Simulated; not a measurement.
# Angle-resolved view of bilayer T-TaS2, part 3 of 3

Aim: the bands that angle-resolved photoemission would see on bilayer T-TaS2, and the vacuum level. The plain 1×1 cell leaves out the charge-density wave that the real sheet forms. Spin–orbit coupling is left out of the bands unless a step names it.

DFT, PBEsol, plane-wave PAW, default files, scalar-relativistic.

So far, work function, upper face (eV): step 2 (relaxing the atoms) 5.12.

**3. Layer-resolved bands, DOS and potential (continued)**

Regions along c: top from 14.4 to 20.6 Å, middle from 10.9 to 13.2 Å. The middle region lies between layers and holds no atom.

States with weight above 0.08 nearest the zero at K of the zone, within the window kept, -7.0 to 3.7 eV (levels that the program groups as degenerate share a row):

```
E (eV)  weight, total  weight, top  weight, middle
 -5.31           2.00         0.97            0.00
 -5.21           1.00         0.11            0.15
 -4.05           2.00         0.52            0.63
 -3.59           1.00         0.48            0.01
 -3.57           1.00         0.48            0.01
 -3.06           2.00         0.40            0.51
  1.38           1.00         0.33            0.20
  1.50           2.00         0.78            0.05
  1.72           2.00         0.78            0.14
  1.91           1.00         0.37            0.08
```

States with weight above 0.08 nearest the zero at Γ of the zone, within the window kept, -7.0 to 3.7 eV (levels that the program groups as degenerate share a row):

```
E (eV)  weight, total  weight, top  weight, middle
 -3.83           2.00         0.67            0.11
 -3.79           2.00         0.68            0.09
 -3.22           1.00         0.30            0.21
 -1.87           1.00         0.31            0.20
 -0.68           2.00         0.52            0.31
 -0.55           2.00         0.54            0.25
  0.15           2.00         0.77            0.03
  0.18           2.00         0.75            0.04
  0.25           1.00         0.34            0.09
  0.82           1.00         0.25            0.23
```

States with weight above 0.08 nearest the zero at M of the zone, within the window kept, -7.0 to 3.7 eV (levels that the program groups as degenerate share a row):

```
E (eV)  weight, total  weight, top  weight, middle
 -2.85           1.00         0.25            0.33
 -2.71           1.00         0.33            0.17
 -1.99           1.00         0.29            0.14
 -1.75           1.00         0.27            0.12
 -1.34           1.00         0.35            0.11
 -0.97           1.00         0.31            0.13
  2.69           1.00         0.46            0.00
  2.69           1.00         0.46            0.00
  3.25           1.00         0.40            0.03
  3.30           1.00         0.41            0.01
```

The largest force component on a free atom is 0.146 eV/Å. The relaxation held a dispersion term that this run leaves out, so the two needn't agree; the term doesn't enter the levels. The work function differs by 0.03 eV from that of the relaxation's coarser mesh, a measure of the mesh error. At the Fermi level the DOS is 2.67 states/eV a cell, and on the broadened curves Ta 5d holds 66 % of the total there.

**4. Density and potential on the grid**

The density, the localisation function and the potential are written on the grid, to look at the bonding.

input.yaml

```yaml
crystal:
  lattice:
    - [3.3200000003, 0.0, 0.0]
    - [-1.6600000001, 2.8752043408, 0.0]
    - [0.0, 0.0, 24.1450000001]
  atoms:
    - { symbol: S, position: [0.0, 0.0, 0.6819263767] }
    - { symbol: Ta, position: [0.3333333333, 0.6666666667, 0.6183079244] }
    - { symbol: S, position: [0.6666666667, 0.3333333333, 0.5551559298] }
    - { symbol: S, position: [0.3333333333, 0.6666666667, 0.4448440702] }
    - { symbol: Ta, position: [0.6666666667, 0.3333333333, 0.3816920756] }
    - { symbol: S, position: [0.0, 0.0, 0.3180736233] }
kpoints:
  mp_grid: { grid: [12, 12, 1] }
scf:
  occupations: { method: fermi_dirac, width: 0.02 }
  n_extra_bands: 8
hamiltonian:
  xc: pbesol
  pseudopotentials: { kind: paw }
output:
  forces: true
  write_density: true
  write_potential: true
  elf: true
  volumetric_format: npy
```

Command:

```console
dft run input.yaml --threads 2 --pin off --max-ram 4096MiB --backend cpu --events-out ev --progress --plain --runs-dir out
```

Numbers of over 12 decimals in the logs are rounded to 6 here.

Output:

```text
[...]
Crystal: 6 atoms, lattice volume = 230.480 Å³
Basis set: ecut = 420 eV, 4557 PW (Γ), exchange–correlation on 48×48×324 points (8 copies of the dense FFT grid, shifted against one another)
Bands: 33, of which v1, the nominal top of the filled ones, is band 25 counted from 1 (24 counted from 0)
Symmetry: 12 space group operations
[...]
k-points: 19 of 144
[...]
SCF iter   1: F=—  HF=-23159.050822 eV  |F-HF|=—  |Δ(HF+E_count)|=         —  Δρ=4.49e-3  dr2=9.93e-2  ethr=1.77e-3  ⟨swp⟩=8.8  Hψ=3469  notcnv=0  defer=2
[...]
SCF iter   6: F=-23159.033655 eV  HF=-23159.033655 eV  |F-HF|=8.72e-8  |Δ(HF+E_count)|=   6.43e-7  Δρ=4.28e-6  dr2=3.67e-8  ethr=2.00e-10  ⟨swp⟩=18.8  Hψ=5950  notcnv=0
SCF 1 converged in 6 iterations: F = -23159.033655 eV  dr2 = 3.67e-8
[...]
SCF converged after 6 iterations
Free energy (F): -23159.033655 eV
[...]
Internal energy: -23159.029923 eV  (E = F + TS)
E sigma→0 (E₀):  -23159.031789 eV
Entropy (-TS):   -0.003732 eV (-0.622 meV/atom)
Fermi energy:    2.608198 eV
[...]
--- Forces (eV/Å), atoms counted from 1 ---
  atom   1  S     -0.00000000     0.00000000     0.07378441
  atom   2  Ta     0.00000000     0.00000000     0.14553701
  atom   3  S      0.00000000     0.00000000     0.04275272
  atom   4  S     -0.00000000     0.00000000    -0.04275272
  atom   5  Ta     0.00000000     0.00000000    -0.14553701
  atom   6  S      0.00000000    -0.00000000    -0.07378441
  max |Σ_I F_I| component: 1.39e-17 eV/Å
--- Band table (eV; the first three rows and the last of 19) ---
  k-point 0: bands = [... 21 lower, 1.9240, 2.0603, 2.0603, 2.7610, 2.7610, 2.7862, 2.7862, 2.8625, ... 4 higher]
  k-point 1: bands = [... 21 lower, 1.2096, 1.4796, 1.6095, 2.7350, 2.8647, 3.2072, 3.2513, 3.2882, ... 4 higher]
  k-point 2: bands = [... 21 lower, 0.9268, 1.0017, 1.0611, 2.4170, 2.6200, 3.7037, 3.8173, 3.9301, ... 4 higher]
  k-point 18: bands = [... 21 lower, -0.9641, -0.4556, -0.4556, 3.9880, 4.1043, 4.1043, 4.3317, 4.3317, ... 4 higher]
```

Wall time 5.1 s (2 threads of Arm Neoverse V1, shared host); peak memory 0.51 GiB.

Valence density in the ca plane at fractional y = 0.333, with atoms of S and Ta within 0.2 Å of it. It is the smooth field of the valence electrons, not physical close to the nuclei.

Ten steps, logarithmic in the rise over the least value, from '0' (0.0 e/Å³) to '9' (4.2 e/Å³), each cell a mean:
```
00000000000000000123445777544332235666544444
00000000000000000122347999743222356667643333
00000000000000000012348999853212357656643322
00000000000000000012348999853222356667643322
00000000000000000123446898644322246666543333
00000000000000000234445565554432234555544444
00000000000000001245554444455542112334455555
00000000000000001245554434455543112233456555
00000000000000001234554444455432223444455555
```
Columns run along c (16.0 Å, from fractional 0.02 to 0.68 of the cell), rows up along a (3.3 Å). Atoms in or near the plane, at fractional coordinates: S at (0.56, 0.67), Ta at (0.38, 0.67).

ELF in the ca plane at fractional y = 0.333, with atoms of S and Ta within 0.2 Å of it. It is the smooth field of the valence electrons, not physical close to the nuclei.

Ten even steps from '0' (0.00) to '9' (0.90), each cell a mean:
```
00000000000000001245542454245531168998621235
00000000000000000012224767522210499768852222
00000000000000000001116615721100599315863210
00000000000000000001215746622100599536853211
00000000000000000123433676324320289888742223
00000000000000002456763222357652047887421246
00000000000000014678886323578874002343222248
00000000000000024688886433688874001122122248
00000000000000013577874212478763014665211247
```
Columns run along c (16.0 Å, from fractional 0.02 to 0.68 of the cell), rows up along a (3.3 Å). Atoms in or near the plane, at fractional coordinates: S at (0.56, 0.67), Ta at (0.38, 0.67).

Electrostatic potential energy in the ca plane at fractional y = 0.333, with atoms of S and Ta within 0.2 Å of it. With pseudopotentials it is smooth inside the atoms' cores, unlike the true potential.

Values in eV, 5 rows by 16 columns, each cell a mean:
```
  8   8   8   8   8   8   7   2 -23 -19   3   6  -8 -17   0   3
  8   8   8   8   8   8   7   0 -34 -31   3   6 -21 -29   1   5
  8   8   8   8   8   8   7   2 -24 -20   3   6  -9 -18   0   3
  8   8   8   8   8   8   5  -1  -1  -1  -1   5   5   1 -10  -3
  8   8   8   8   8   8   5  -1  -1   0  -1   5   6   1 -10  -4
```
Columns run along c (16.0 Å, from fractional 0.02 to 0.68 of the cell; values clipped at the 3rd and 97th percentile), rows up along a (3.3 Å). Atoms in or near the plane, at fractional coordinates: S at (0.56, 0.67), Ta at (0.38, 0.67).

**5. Summary of results**

| Quantity | Value |
| --- | --- |
| work function | 5.15 eV |

The Fermi level of bilayer T-TaS2 lies 5.15 eV below the vacuum. At 1486.7 eV the valence spectrum has its highest listed peaks within 13 eV at 0.4 eV (Ta 5d) and 3.8 eV (Ta 5d), and the deeper S 3s line at 13.1 eV is higher still. The shell named is the one with most of the intensity, cross sections included, not always the one with most states there. In the main run, from 1486.7 eV towards hard X-rays the S 3s share grows by 10 points, as its cross section falls more slowly with photon energy than those of the shells it gains on. The run has no spin polarisation and ends without a clear gap; magnetic or distorted states weren't searched for. This material forms a charge-density wave below an ordering temperature, which the 1×1 cell can't hold. The in-plane lattice is the parent's, not this functional's own. Small or evenly spaced maxima in the DOS and spectra can be ripples of the k-mesh. Spin–orbit coupling is left out, which matters for the heavy atoms here.

[Logs are printed without paths, hosts, clocks, repeated set-up lines and the standing remarks that a program may print on its own settings, such as how far it seeks lower states.]

[Hosts, paths, dates, database ids (printed as entryN), source tags and the programs' standing remarks are cut or masked in the printed files.]

[Maps of the electrostatic potential energy from the program leave out the sawtooth potential of an applied field or a dipole correction, so their vacuum need not be flat; work functions include it.]
